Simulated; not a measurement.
All by the program, LDA, independent particles, without spin-orbit coupling, without spin polarisation; meshes and broadenings differ.

Q: Order these by static polarisability along x, highest first.
A. WSeS sheet (P3m1), 3.1 Å² an atom
B. Ga2TeS sheet (P3m1), 3.3 Å² an atom
C. HfS2 sheet (P-3m1), 3.9 Å² an atom
D. SnS sheet (Pmn2_1), 4.4 Å² an atom

A: A (7.32 Å), D (6.58 Å), B (6.05 Å), C (4.96 Å).

For reference: HfS2 sheet, least direct gap 1.90 eV, static polarisability 4.96 Å, strongest peak along the first axis at 2.43 eV; Ga2TeS sheet, least direct gap 0.77 eV, static polarisability 6.05 Å, strongest peak along the first axis at 3.32 eV; SnS sheet, least direct gap 1.55 eV, static polarisability 6.58 Å, strongest peak along the first axis at 3.16 eV; WSeS sheet, least direct gap 1.68 eV, static polarisability 7.32 Å, strongest peak along the first axis at 3.06 eV.

Cells made by substitution are models, which may or may not match a known phase.

Measured cost of this study's runs, whether or not they are used above (cutoff 420 eV), on shared hosts:

| run | level | formula | atoms | k-mesh | dense mesh | hardware | wall time |
| --- | --- | --- | --- | --- | --- | --- | --- |
| cell relaxation | PBE | HfS2 | 3 | 9×9×1 | – | 4 threads of AMD EPYC 9R45 (Zen 5) | 7.9 s |
| SCF and bands | PBE | HfS2 | 3 | 8×8×1 | – | 4 threads of AMD EPYC 9R45 (Zen 5) | 2.1 s |
| SCF and optical response | LDA | HfS2 | 3 | 8×8×1 | 16×16×1 | 4 threads of AMD EPYC 9R45 (Zen 5) | 17 s |
| cell relaxation | PBE | Ga2TeS | 4 | 8×8×1 | – | 4 threads of AMD EPYC 9R45 (Zen 5) | 5.4 s |
| SCF and bands | PBE | Ga2TeS | 4 | 8×8×1 | – | 4 threads of AMD EPYC 9R45 (Zen 5) | 3.8 s |
| SCF and optical response | LDA | Ga2TeS | 4 | 8×8×1 | 15×15×1 | 4 threads of AMD EPYC 9R45 (Zen 5) | 28 s |
| cell relaxation | PBE | SnS | 4 | 6×7×1 | – | 4 threads of Arm Neoverse V2 | 26 s |
| SCF and bands | PBE | SnS | 4 | 6×7×1 | – | 4 threads of Arm Neoverse V2 | 7.8 s |
| SCF and optical response | LDA | SnS | 4 | 6×7×1 | 12×12×1 | 4 threads of Arm Neoverse V2 | 84 s |
| cell relaxation | PBE | WSeS | 3 | 9×9×1 | – | 4 threads of Arm Neoverse V2 | 11 s |
| SCF and bands | PBE | WSeS | 3 | 9×9×1 | – | 4 threads of Arm Neoverse V2 | 7.5 s |
| SCF and optical response | LDA | WSeS | 3 | 9×9×1 | 18×18×1 | 4 threads of Arm Neoverse V2 | 60 s |
